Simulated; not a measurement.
# Cl_N in GaN (F-43m), charge −1

How does the lattice of GaN (F-43m) respond to Cl_N at charge −1, and which states lie at the filling edge? The model is a cell of 54 host atoms with 1 N taken out and 1 Cl put in.

Method: plane-wave PAW DFT, r2SCAN; relaxation and single points of a defect supercell at fixed charge in a uniform background.

## (1) The starting structure

The cell holds 54 atoms: 27 Ga, 26 N and 1 Cl. Cell: a = 9.542 Å, b = 9.542 Å, c = 9.542 Å, α = 60.0°, β = 60.0°, γ = 60.0°. It derives from GaN (space group F-43m). Nearest the centre at fractional (0.417, 0.417, 0.417): Cl28 at 0.00 Å, Ga45 at 1.95 Å, Ga33 at 1.95 Å, Ga29 at 1.95 Å, Ga27 at 1.95 Å, N46 at 3.18 Å, N34 at 3.18 Å, N44 at 3.18 Å. The cell carries charge −1.

As a file:

```xyz
54
Lattice="0.0000 6.7473 6.7473 6.7473 0.0000 6.7473 6.7473 6.7473 0.0000" Properties=species:S:1:pos:R:3 pbc="T T T"
Ga    0.0000    0.0000    0.0000
N     1.1245    1.1245    1.1245
Ga    2.2491    2.2491    0.0000
N     3.3736    3.3736    1.1245
Ga    4.4982    4.4982    0.0000
N     5.6227    5.6227    1.1245
Ga    2.2491    0.0000    2.2491
N     3.3736    1.1245    3.3736
Ga    4.4982    2.2491    2.2491
N     5.6227    3.3736    3.3736
Ga    6.7473    4.4982    2.2491
N     7.8718    5.6227    3.3736
Ga    4.4982    0.0000    4.4982
N     5.6227    1.1245    5.6227
Ga    6.7473    2.2491    4.4982
N     7.8718    3.3736    5.6227
Ga    8.9964    4.4982    4.4982
N    10.1209    5.6227    5.6227
Ga    0.0000    2.2491    2.2491
N     1.1245    3.3736    3.3736
Ga    2.2491    4.4982    2.2491
N     3.3736    5.6227    3.3736
Ga    4.4982    6.7473    2.2491
N     5.6227    7.8718    3.3736
Ga    2.2491    2.2491    4.4982
N     3.3736    3.3736    5.6227
Ga    4.4982    4.4982    4.4982
Cl    5.6227    5.6227    5.6227
Ga    6.7473    6.7473    4.4982
N     7.8718    7.8718    5.6227
Ga    4.4982    2.2491    6.7473
N     5.6227    3.3736    7.8718
Ga    6.7473    4.4982    6.7473
N     7.8718    5.6227    7.8718
Ga    8.9964    6.7473    6.7473
N    10.1209    7.8718    7.8718
Ga    0.0000    4.4982    4.4982
N     1.1245    5.6227    5.6227
Ga    2.2491    6.7473    4.4982
N     3.3736    7.8718    5.6227
Ga    4.4982    8.9964    4.4982
N     5.6227   10.1209    5.6227
Ga    2.2491    4.4982    6.7473
N     3.3736    5.6227    7.8718
Ga    4.4982    6.7473    6.7473
N     5.6227    7.8718    7.8718
Ga    6.7473    8.9964    6.7473
N     7.8718   10.1209    7.8718
Ga    4.4982    4.4982    8.9964
N     5.6227    5.6227   10.1209
Ga    6.7473    6.7473    8.9964
N     7.8718    7.8718   10.1209
Ga    8.9964    8.9964    8.9964
N    10.1209   10.1209   10.1209
```

Known beforehand: the electronic dielectric constant, 6.00, and the static one, 10.56, computed on the host (DFPT, PBEsol, on the r2SCAN cell), and a cell off the functional's own equilibrium shifts the ionic part.

The cell's shortest repeat is 9.5 Å.

The total moment is held at 1 μB.

## (2) Relaxation, r2SCAN

Each atom starts 0.05 Å or so off its site in a random direction: a symmetric start keeps its symmetry, and would miss off-centre moves and Jahn–Teller distortions. Forces are taken on a 2×2×2 shifted mesh. The cell holds 1 electron more than the neutral one, with a uniform background that keeps it neutral on the whole. The electron count is odd, so at least one spin is unpaired; this run locks the moment at 1 μB.

qm1_M1.relax/input.yaml reads:

```yaml
crystal:
  lattice:
    - [0.0, 6.74729083, 6.74729083]
    - [6.74729083, 0.0, 6.74729083]
    - [6.74729083, 6.74729083, 0.0]
  atoms:
    - { symbol: Ga, position: [0.0, 0.0, 0.0] }
    - { symbol: "N", position: [0.08333333, 0.08333333, 0.08333333] }
    - { symbol: Ga, position: [0.0, 0.0, 0.33333333] }
    - { symbol: "N", position: [0.08333333, 0.08333333, 0.41666667] }
    - { symbol: Ga, position: [0.0, 0.0, 0.66666667] }
    - { symbol: "N", position: [0.08333333, 0.08333333, 0.75] }
    - { symbol: Ga, position: [0.0, 0.33333333, 0.0] }
    - { symbol: "N", position: [0.08333333, 0.41666667, 0.08333333] }
    - { symbol: Ga, position: [0.0, 0.33333333, 0.33333333] }
    - { symbol: "N", position: [0.08333333, 0.41666667, 0.41666667] }
    - { symbol: Ga, position: [0.0, 0.33333333, 0.66666667] }
    - { symbol: "N", position: [0.08333333, 0.41666667, 0.75] }
    - { symbol: Ga, position: [0.0, 0.66666667, 0.0] }
    - { symbol: "N", position: [0.08333333, 0.75, 0.08333333] }
    - { symbol: Ga, position: [0.0, 0.66666667, 0.33333333] }
    - { symbol: "N", position: [0.08333333, 0.75, 0.41666667] }
    - { symbol: Ga, position: [0.0, 0.66666667, 0.66666667] }
    - { symbol: "N", position: [0.08333333, 0.75, 0.75] }
    - { symbol: Ga, position: [0.33333333, 0.0, 0.0] }
    - { symbol: "N", position: [0.41666667, 0.08333333, 0.08333333] }
    - { symbol: Ga, position: [0.33333333, 0.0, 0.33333333] }
    - { symbol: "N", position: [0.41666667, 0.08333333, 0.41666667] }
    - { symbol: Ga, position: [0.33333333, 0.0, 0.66666667] }
    - { symbol: "N", position: [0.41666667, 0.08333333, 0.75] }
    - { symbol: Ga, position: [0.33333333, 0.33333333, 0.0] }
    - { symbol: "N", position: [0.41666667, 0.41666667, 0.08333333] }
    - { symbol: Ga, position: [0.33333333, 0.33333333, 0.33333333] }
    - { symbol: Cl, position: [0.41666667, 0.41666667, 0.41666667] }
    - { symbol: Ga, position: [0.33333333, 0.33333333, 0.66666667] }
    - { symbol: "N", position: [0.41666667, 0.41666667, 0.75] }
    - { symbol: Ga, position: [0.33333333, 0.66666667, 0.0] }
    - { symbol: "N", position: [0.41666667, 0.75, 0.08333333] }
    - { symbol: Ga, position: [0.33333333, 0.66666667, 0.33333333] }
    - { symbol: "N", position: [0.41666667, 0.75, 0.41666667] }
    - { symbol: Ga, position: [0.33333333, 0.66666667, 0.66666667] }
    - { symbol: "N", position: [0.41666667, 0.75, 0.75] }
    - { symbol: Ga, position: [0.66666667, 0.0, 0.0] }
    - { symbol: "N", position: [0.75, 0.08333333, 0.08333333] }
    - { symbol: Ga, position: [0.66666667, 0.0, 0.33333333] }
    - { symbol: "N", position: [0.75, 0.08333333, 0.41666667] }
    - { symbol: Ga, position: [0.66666667, 0.0, 0.66666667] }
    - { symbol: "N", position: [0.75, 0.08333333, 0.75] }
    - { symbol: Ga, position: [0.66666667, 0.33333333, 0.0] }
    - { symbol: "N", position: [0.75, 0.41666667, 0.08333333] }
    - { symbol: Ga, position: [0.66666667, 0.33333333, 0.33333333] }
    - { symbol: "N", position: [0.75, 0.41666667, 0.41666667] }
    - { symbol: Ga, position: [0.66666667, 0.33333333, 0.66666667] }
    - { symbol: "N", position: [0.75, 0.41666667, 0.75] }
    - { symbol: Ga, position: [0.66666667, 0.66666667, 0.0] }
    - { symbol: "N", position: [0.75, 0.75, 0.08333333] }
    - { symbol: Ga, position: [0.66666667, 0.66666667, 0.33333333] }
    - { symbol: "N", position: [0.75, 0.75, 0.41666667] }
    - { symbol: Ga, position: [0.66666667, 0.66666667, 0.66666667] }
    - { symbol: "N", position: [0.75, 0.75, 0.75] }
  host:
    repeats: [3, 3, 3]
    atoms:
      - { symbol: Ga, position: [0.0, 0.0, 0.0] }
      - { symbol: "N", position: [0.25, 0.25, 0.25] }
total_charge: -1
basis:
  ecutwfc: 500
  xc_grid: 2
hamiltonian:
  xc: r2scan
  pseudopotentials: { kind: paw, paw: { folder: soft_1 } }
kpoints:
  mp_grid: { grid: [2, 2, 2], shift: [0.5, 0.5, 0.5] }
magnetization:
  spin_polarized: true
  initial_magnetization: 1
  spin_locking: { lock_magnetization: hard }
scf:
  occupations: { method: fixed }
  max_iter: 100
output:
  forces: true
  charged_corrections:
    epsilon: 6.0
    static_epsilon: 10.56
    defect_position: [0.416667, 0.416667, 0.416667]
relax:
  f_tol: 0.02
  max_steps: 80
  random_displacement: { amplitude: 0.05, seed: 5431 }
checkpoint:
  write: "../qm1_M1.relax.run"
  compress: false
  write_wavefunctions: true
  write_every: 100000
```

Run with:

```bash
> dft run input.yaml --threads 4 --pin off --max-ram 15073MiB --backend cpu --events-out ev --progress --plain --runs-dir out
```

Numbers of over 12 decimals in the logs are rounded to 6 here.

What it wrote:

```text
[... repeated set-up lines and file paths are left out, and long positions are rounded to six places ...]
Warning: This run holds its total moment fixed (magnetization.spin_locking.lock_magnetization: hard) and mixes its density by anderson or broyden (scf.mixing.algorithm, typed or taken by auto). [...]
Engine: dft, x86_64-unknown-linux-gnu
Pseudopotentials: kind: paw
Pseudopotential: Ga, paw, valence charge 13, recommended cutoff 500 eV (meta_gga), soft_1/Ga.paw
Pseudopotential: N, paw, valence charge 5, recommended cutoff 500 eV (meta_gga), soft_1/N.paw
Pseudopotential: Cl, paw, valence charge 7, recommended cutoff 500 eV (meta_gga), soft_1/Cl.paw
Functional definition: r2SCAN
  parameter k0 = 0.174
  parameter k1 = 0.065
  parameter a1 = 4.9479
  exchange = r2scan_x(k0 = k0, k1 = k1, a1 = a1)
  correlation = r2scan_c
Crystal: 54 atoms, lattice volume = 614.353 Å³
Basis set: ecut = 500 eV, 15593 PW (Γ), exchange–correlation on 144×144×144 points (8 copies of the dense FFT grid, shifted against one another)
Bands: 299, of which v1, the nominal top of the filled ones, is band 245 counted from 1 (244 counted from 0)
Symmetry: 1 space group operations
k-points: 4 of 8 (time reversal used)
Non-local potential: Ga, projectors of the file, l = 0: 2, l = 1: 2, l = 2: 3, l = 3: 1
Non-local potential: N, projectors of the file, l = 0: 2, l = 1: 2, l = 2: 1
Non-local potential: Cl, projectors of the file, l = 0: 2, l = 1: 2, l = 2: 1
PAW form: soft (Blöchl's): semilocal exchange-correlation on the pseudo side does not see the compensation charge
PAW frozen core: Ga, regenerated for the run's functional (the file was generated under x = pbe(κ = 0.804, μ = 0.219515), c = pbe(β = 0.066725))
PAW frozen core: N, regenerated for the run's functional (the file was generated under x = pbe(κ = 0.804, μ = 0.219515), c = pbe(β = 0.066725))
PAW frozen core: Cl, regenerated for the run's functional (the file was generated under x = pbe(κ = 0.804, μ = 0.219515), c = pbe(β = 0.066725))
PAW one-centre angular grid: Ga, 590 points (default); XC on 160 Gauss nodes
PAW one-centre angular grid: N, 302 points (default); XC on 160 Gauss nodes
PAW one-centre angular grid: Cl, 302 points (default); XC on 160 Gauss nodes
Initial density: superposition of atomic densities (chi_scale 0.1, normalization cell, long waves kept (reshape's long-wave potential 0.09 eV rms))
Starting moments: Σ|m| = 1 μB on 54 of 54 sites
Initial wavefunctions: pseudopotential atomic-orbital guess
Functional: x = r2scan, c = r2scan; τ floored in thin density (d = 2e-4 eV/Å³)
SCF iter   1: F=—  HF=-113450.473183 eV  |F-HF|=—  |Δ(HF+E_count)|=         —  Δρ=5.72e-2 (↑5.53e-2 ↓5.72e-2)  dr2=8.41e1  dr2_τ=2.05e0  dr2_m=2.63e-2  M=1.000 μB ∫|m|=1.036 μB  β_m=1.20  ethr=3.10e-3  ⟨swp⟩=4.2  Hψ=6412  notcnv=0  defer=392
preconditioner: auto → Resta (q_TF=auto, 2.626 Å⁻¹)  ε∞=4.5  [insulator: Δε(μ)=0.058 eV  Ē_g=17.773 eV  n_scr=168 (ndim 8)  ℏωp=33.1 eV  f_vac=0.000  ε∞_Penn≈4.5]
spin=Collinear: Resta preconditioning applied to the charge; magnetization (m = ρ↑ − ρ↓) channel mixes plain (no charge-response kernel on spin).
SCF iter   2: F=—  HF=-113437.178119 eV  |F-HF|=—  |Δ(HF+E_count)|=    1.33e1  Δρ=3.52e-2 (↑3.52e-2 ↓3.48e-2)  dr2=2.80e1  dr2_τ=1.19e-1  dr2_m=1.20e-2  M=1.000 μB ∫|m|=1.020 μB  β_m=1.20  ethr=3.10e-3  ⟨swp⟩=3.0  Hψ=4595  notcnv=0  defer=406  κ⁻¹=1.0e0(r=1)
SCF iter   3: F=—  HF=-113434.369153 eV  |F-HF|=—  |Δ(HF+E_count)|=    2.81e0  Δρ=1.79e-2 (↑1.62e-2 ↓1.79e-2)  dr2=3.71e0  dr2_τ=2.63e-2  dr2_m=1.86e-2  M=1.000 μB ∫|m|=1.035 μB  β_m=1.20  ethr=3.10e-3  ⟨swp⟩=4.0  Hψ=6697  notcnv=0  defer=415  κ⁻¹=7.4e-2(r=2)
SCF iter   4: F=—  HF=-113434.420942 eV  |F-HF|=—  |Δ(HF+E_count)|=   5.18e-2  Δρ=1.09e-2 (↑1.09e-2 ↓1.07e-2)  dr2=1.54e0  dr2_τ=1.29e-2  dr2_m=1.76e-3  M=1.000 μB ∫|m|=1.097 μB  β_m=1.20  ethr=7.59e-4  ⟨swp⟩=3.2  Hψ=2855  notcnv=0  defer=419  κ⁻¹=8.7e-3(r=3)
SCF iter   5: F=—  HF=-113434.389864 eV  |F-HF|=—  |Δ(HF+E_count)|=   3.11e-2  Δρ=2.26e-3 (↑2.10e-3 ↓2.26e-3)  dr2=1.32e-1  dr2_τ=1.39e-3  dr2_m=3.26e-3  M=1.000 μB ∫|m|=1.216 μB  β_m=1.20  ethr=3.16e-4  ⟨swp⟩=2.9  Hψ=4219  notcnv=0  defer=420  κ⁻¹=1.8e-3(r=4)
SCF iter   6: F=—  HF=-113434.401476 eV  |F-HF|=—  |Δ(HF+E_count)|=   1.16e-2  Δρ=1.66e-3 (↑1.53e-3 ↓1.66e-3)  dr2=3.56e-2  dr2_τ=2.20e-4  dr2_m=2.11e-4  M=1.000 μB ∫|m|=1.197 μB  β_m=1.20  ethr=2.69e-5  ⟨swp⟩=3.6  Hψ=3905  notcnv=0  defer=420  κ⁻¹=3.3e-4(r=5)
SCF iter   7: F=—  HF=-113434.421291 eV  |F-HF|=—  |Δ(HF+E_count)|=   1.98e-2  Δρ=9.70e-4 (↑9.70e-4 ↓8.90e-4)  dr2=8.94e-3  dr2_τ=8.04e-5  dr2_m=2.01e-4  M=1.000 μB ∫|m|=1.170 μB  β_m=1.20  ethr=7.28e-6  ⟨swp⟩=3.8  Hψ=4002  notcnv=0  defer=420  κ⁻¹=8.4e-5(r=6)
SCF iter   8: F=—  HF=-113434.428327 eV  |F-HF|=—  |Δ(HF+E_count)|=   7.04e-3  Δρ=3.25e-4 (↑3.25e-4 ↓3.09e-4)  dr2=3.01e-3  dr2_τ=1.60e-5  dr2_m=3.44e-5  M=1.000 μB ∫|m|=1.165 μB  β_m=1.20  ethr=1.83e-6  ⟨swp⟩=3.0  Hψ=4291  notcnv=0  defer=420  κ⁻¹=1.7e-5(r=7)
SCF iter   9: F=—  HF=-113434.428194 eV  |F-HF|=—  |Δ(HF+E_count)|=   1.33e-4  Δρ=2.16e-4 (↑2.16e-4 ↓1.82e-4)  dr2=7.79e-4  dr2_τ=2.83e-6  dr2_m=9.39e-6  M=1.000 μB ∫|m|=1.161 μB  β_m=1.20  ethr=6.16e-7  ⟨swp⟩=2.9  Hψ=4159  notcnv=0  defer=420  κ⁻¹=1.0e-5(r=8)
[...]
relax step  12: F+E_penalty+E_count = -113442.25774512 eV  Δ(F+E_penalty+E_count) = +6.371e-3 eV  max|allowed force component| = 1.274e-1 eV/Å  Δτ_max = 0.0361 Å  (13 SCF iters, rejected (line search))
[...]
relax step  13: F+E_penalty+E_count = -113442.26587756 eV  Δ(F+E_penalty+E_count) = -1.762e-3 eV  max|allowed force component| = 9.658e-3 eV/Å  Δτ_max = 0.0140 Å  (10 SCF iters, accepted)
NSCF: frozen V_eff on 4 k-points
the band table was solved once a step of the walk had ended and its energy, with any forces and stress, was formed, with the checks that follow a solve (9189 applications of the Hamiltonian). They found nothing against the state; [...]
iter 1 solved again at ethr=6.54e-12 eV; its pass at ethr=3.10e-3 eV (dr2=3.20e-8 eV) is discarded
SCF iter   1: F=—  HF=-113442.265878 eV  |F-HF|=—  |Δ(HF+E_count)|=         —  Δρ=1.44e-6 (↑1.40e-6 ↓1.44e-6)  dr2=3.19e-8  dr2_τ=1.68e-10  dr2_m=2.14e-10  M=1.000 μB ∫|m|=1.122 μB  β_m=1.20  ethr=6.54e-12  ⟨swp⟩=1.0  Hψ=6640  notcnv=0
SCF iter   2: F=-113442.265878 eV  HF=-113442.265878 eV  |F-HF|=2.94e-8  |Δ(HF+E_count)|=   2.99e-8  Δρ=1.12e-6 (↑1.10e-6 ↓1.12e-6)  dr2=2.06e-8  dr2_τ=9.59e-11  dr2_m=7.85e-12  M=1.000 μB ∫|m|=1.122 μB  ethr=6.53e-12  ⟨swp⟩=2.5  Hψ=4387  notcnv=0
SCF 14 converged in 2 iterations: F = -113442.265878 eV  dr2 = 2.06e-8
NSCF: frozen V_eff on 4 k-points
the band table was solved once a step of the walk had ended and its energy, with any forces and stress, was formed, with the checks that follow a solve (7136 applications of the Hamiltonian). They found nothing against the state; [...]
SCF converged after 2 iterations
Stability not checked: this state was not tested for a lower state beside it, because the mixer in use, unlike msr1, does not test its closes by its own steps (another_mixer; see scf.mixing.algorithm and scf.lower_state_search)
Magnetization: 1.0000 μB (245.0000 up, 244.0000 down)
Absolute magnetization: 1.1277 μB (∫|ρ↑−ρ↓|, with the PAW one-centre terms)
Spin contamination: 0.0122 ħ² per cell (⟨S²⟩ above its minimum at these occupations)
Per-site moments (μB) at R_I (Å): [(0.000305673, 0.788542), (0.0056578, 0.786024), (0.00277045, 0.802696), [... 51 left out ...]
Free energy (F): -113442.265878 eV
Harris-Foulkes:  -113442.265878 eV  (|F-HF|=2.94e-8)
Internal energy: -113442.265878 eV  (E = F + TS)
E sigma→0 (E₀):  -113442.265878 eV
Fermi energy:    12.831641 (↑ 12.831641, ↓ 12.610723) eV
--- Per-component energies (eV) ---
  E_band       = -314.867638
  E_kinetic    = 6561.310748
  E_local      = -38595.730690  (includes V_loc(G=0)·N_el)
  E_nonlocal   = -1434.300530
  E_hartree    = 24488.436340
  E_xc         = -3194.593845
  E_vxc        = -3856.434876  (∫ρ·V_xc dr)
  E_paw        = -58350.248740  (= ΣΔE_a)
  E_vpaw       = -12176.323844  (= ΣTr[D̂ρ^β])
  E_aug_tail   = 0.000703  (compensation charges beyond the density's cutoff)
  E_vtau       = 209.737706  (kinetic-family band-sum trace: ∫τ·v_τ [+ j·A + Jᵃ·Aᵃ] dr)
  E_ewald      = -42898.602008
  E_core_change = -18.537856  (= ΣΔE_core)
  E_smearing   = -0.000000  (= −TS)
  E_closure    = -0.000000  (closes the sum)
  E_deformation_potential = -18.266134  (in the stress; not in F)
  Σ components = -113442.265878   (vs F -113442.265878, Δ=0.00e0)
--- Forces (eV/Å), atoms counted from 1 ---
  atom   1  Ga    -0.00415528    -0.00065065    -0.00437971
  atom   2  N      0.00302073     0.00448404    -0.00165994
  [... 24 atoms left out ...]
  atom  27  Ga    -0.00220835     0.00018996    -0.00592824
  atom  28  Cl     0.00336850     0.00604012    -0.00100330
  atom  29  Ga    -0.00541256    -0.00795331     0.00517928
  atom  30  N      0.00429349     0.00436871    -0.00064406
  [... 2 atoms left out ...]
  atom  33  Ga    -0.00102015    -0.00389864    -0.00469274
  atom  34  N      0.00350334     0.00456802     0.00319726
  [... 5 atoms left out ...]
  atom  40  N      0.00114434    -0.00028475     0.00462738
  [... 3 atoms left out ...]
  atom  44  N      0.00063427     0.00451247     0.00262936
  atom  45  Ga     0.00513978    -0.00240331    -0.00648208
  atom  46  N     -0.00854176     0.00218238     0.00323439
  [... 8 atoms left out ...]
  max |Σ_I F_I| component: 4.78e-3 eV/Å
--- Charged-cell corrections in eV (Makov–Payne, q = -1.000 e, ε = 10.560) ---
  F (periodic)     = -113442.265878  (uncorrected; the corrections below are reported, never added to it)
  E_corr1          = +0.231646  (monopole, q²α_M/2εL)
  F Makov-Payne    = -113442.034232  (F + E_corr1; no measured alignment; for a localised charge, not one spread in a band: unchecked)
  no potential alignment in this run, which stands beside a crystal: run the host's input off dft write-host-input, and read the two finished runs by dft place-levels (neither reads a slab, a wire or a sheet, whose cell leaves a vacuum)
--- Band table (eV; the first three rows and the last of 8) ---
  k-point 0 ↑: bands = ["-7.9973", "-7.1364", "-6.7629", "-6.6685", [... 291 left out ...] "19.2560", "19.5702", "19.6551", "19.9146"]
  k-point 1 ↑: bands = ["-7.9845", "-7.0273", "-6.8365", "-6.7441", [... 291 left out ...] "18.9921", "19.2736", "19.3719", "19.4733"]
  [... further k-points left out ...]
--- Relaxed structure (13 steps of the walk, 10 accepted, 0 SCFs on fresh bases) ---
  F+E_penalty+E_count = -113442.26587756 eV   max|allowed force component| = 9.658e-3 eV/Å
  atoms:
    - { symbol: Ga, position: [-0.000918, 2.0844589968745575e-5, -0.000200] }
    - { symbol: N, position: [0.076041, 0.091259, 0.076753] }
    [... 24 atoms left out ...]
    - { symbol: Ga, position: [0.309248, 0.304077, 0.309952] }
    - { symbol: Cl, position: [0.410365, 0.422833, 0.411054] }
    - { symbol: Ga, position: [0.321241, 0.316269, 0.709329] }
    - { symbol: N, position: [0.416765, 0.415788, 0.753222] }
    [... 2 atoms left out ...]
    - { symbol: Ga, position: [0.303146, 0.758904, 0.303834] }
    - { symbol: N, position: [0.424867, 0.744201, 0.425582] }
    [... 5 atoms left out ...]
    - { symbol: N, position: [0.754988, 0.077446, 0.417657] }
    [... 3 atoms left out ...]
    - { symbol: N, position: [0.750846, 0.416328, 0.082664] }
    - { symbol: Ga, position: [0.708553, 0.316311, 0.321946] }
    - { symbol: N, position: [0.752476, 0.415805, 0.417509] }
    [... 8 atoms left out ...]
```

Run time: 35 min. Hardware: 4 threads of Intel Xeon Platinum 8259CL at 2.50GHz (Skylake/Cascade Lake), shared host; peak memory 6.2 GiB.

The steps of the relaxation:

```
step  energy less that of the first step (eV)  largest force component (eV/Å)
   1                                   0.0000                          5.8341
   2                                  -5.0392                          2.3668
   3                                  -7.0123                          0.9652
   4                                  -7.4916                          0.5060
   5                                  -7.5831                          0.4456
   6                                  -7.7161                          0.4147
   7                                  -6.6804                          2.3393
   8                                  -7.8071                          0.2409
   9                                  -7.8305                          0.1410
  10                                  -7.8357                          0.0534
  11                                  -7.7033                          0.3701
  12                                  -7.8294                          0.1274
  13                                  -7.8375                          0.0097
```

Relaxation steps 7, 11, 12 were tried and not accepted.

The atoms that moved most (Å, from the sites as typed, ahead of the random displacement, the mean shift of all atoms taken out):

```
atom      dx      dy      dz  length
Ga33   0.423  -0.403   0.423   0.721
Ga27  -0.356  -0.321  -0.356   0.597
Ga29   0.172   0.206  -0.192   0.330
Ga45  -0.192   0.205   0.172   0.330
 N34   0.020   0.115   0.021   0.119
Ga21  -0.037  -0.103  -0.037   0.115
 N32  -0.108  -0.008   0.022   0.111
 N16   0.022  -0.008  -0.108   0.110
```

The largest force component ends at 0.0097 eV/Å, within the tolerance of 0.02 eV/Å. The energy fell by 7.84 eV, counted from the randomly displaced start.

Neighbours of Cl28 at the end:

```
atom  distance (Å)
Ga45         2.325
Ga29         2.326
Ga27         2.503
Ga33         2.620
 N32         3.145
 N16         3.146
 N26         3.154
 N10         3.154
 N44         3.192
 N12         3.192
 N34         3.211
```

(Part 1 of 2 ends here.)

[Logs are printed without paths, hosts, clocks, repeated set-up lines and the standing remarks that a program may print on its own settings, such as how far it seeks lower states.]

[Hosts, paths, dates, database ids (printed as entryN), source tags and the programs' standing remarks are cut or masked in the printed files.]

[A defect's name tells the site on which it was built; relaxed atoms can leave that site.]

[For some hosts the program warned that the k-mesh of the response run may be too coarse for force constants and the static dielectric constant; such warnings are not shown here.]
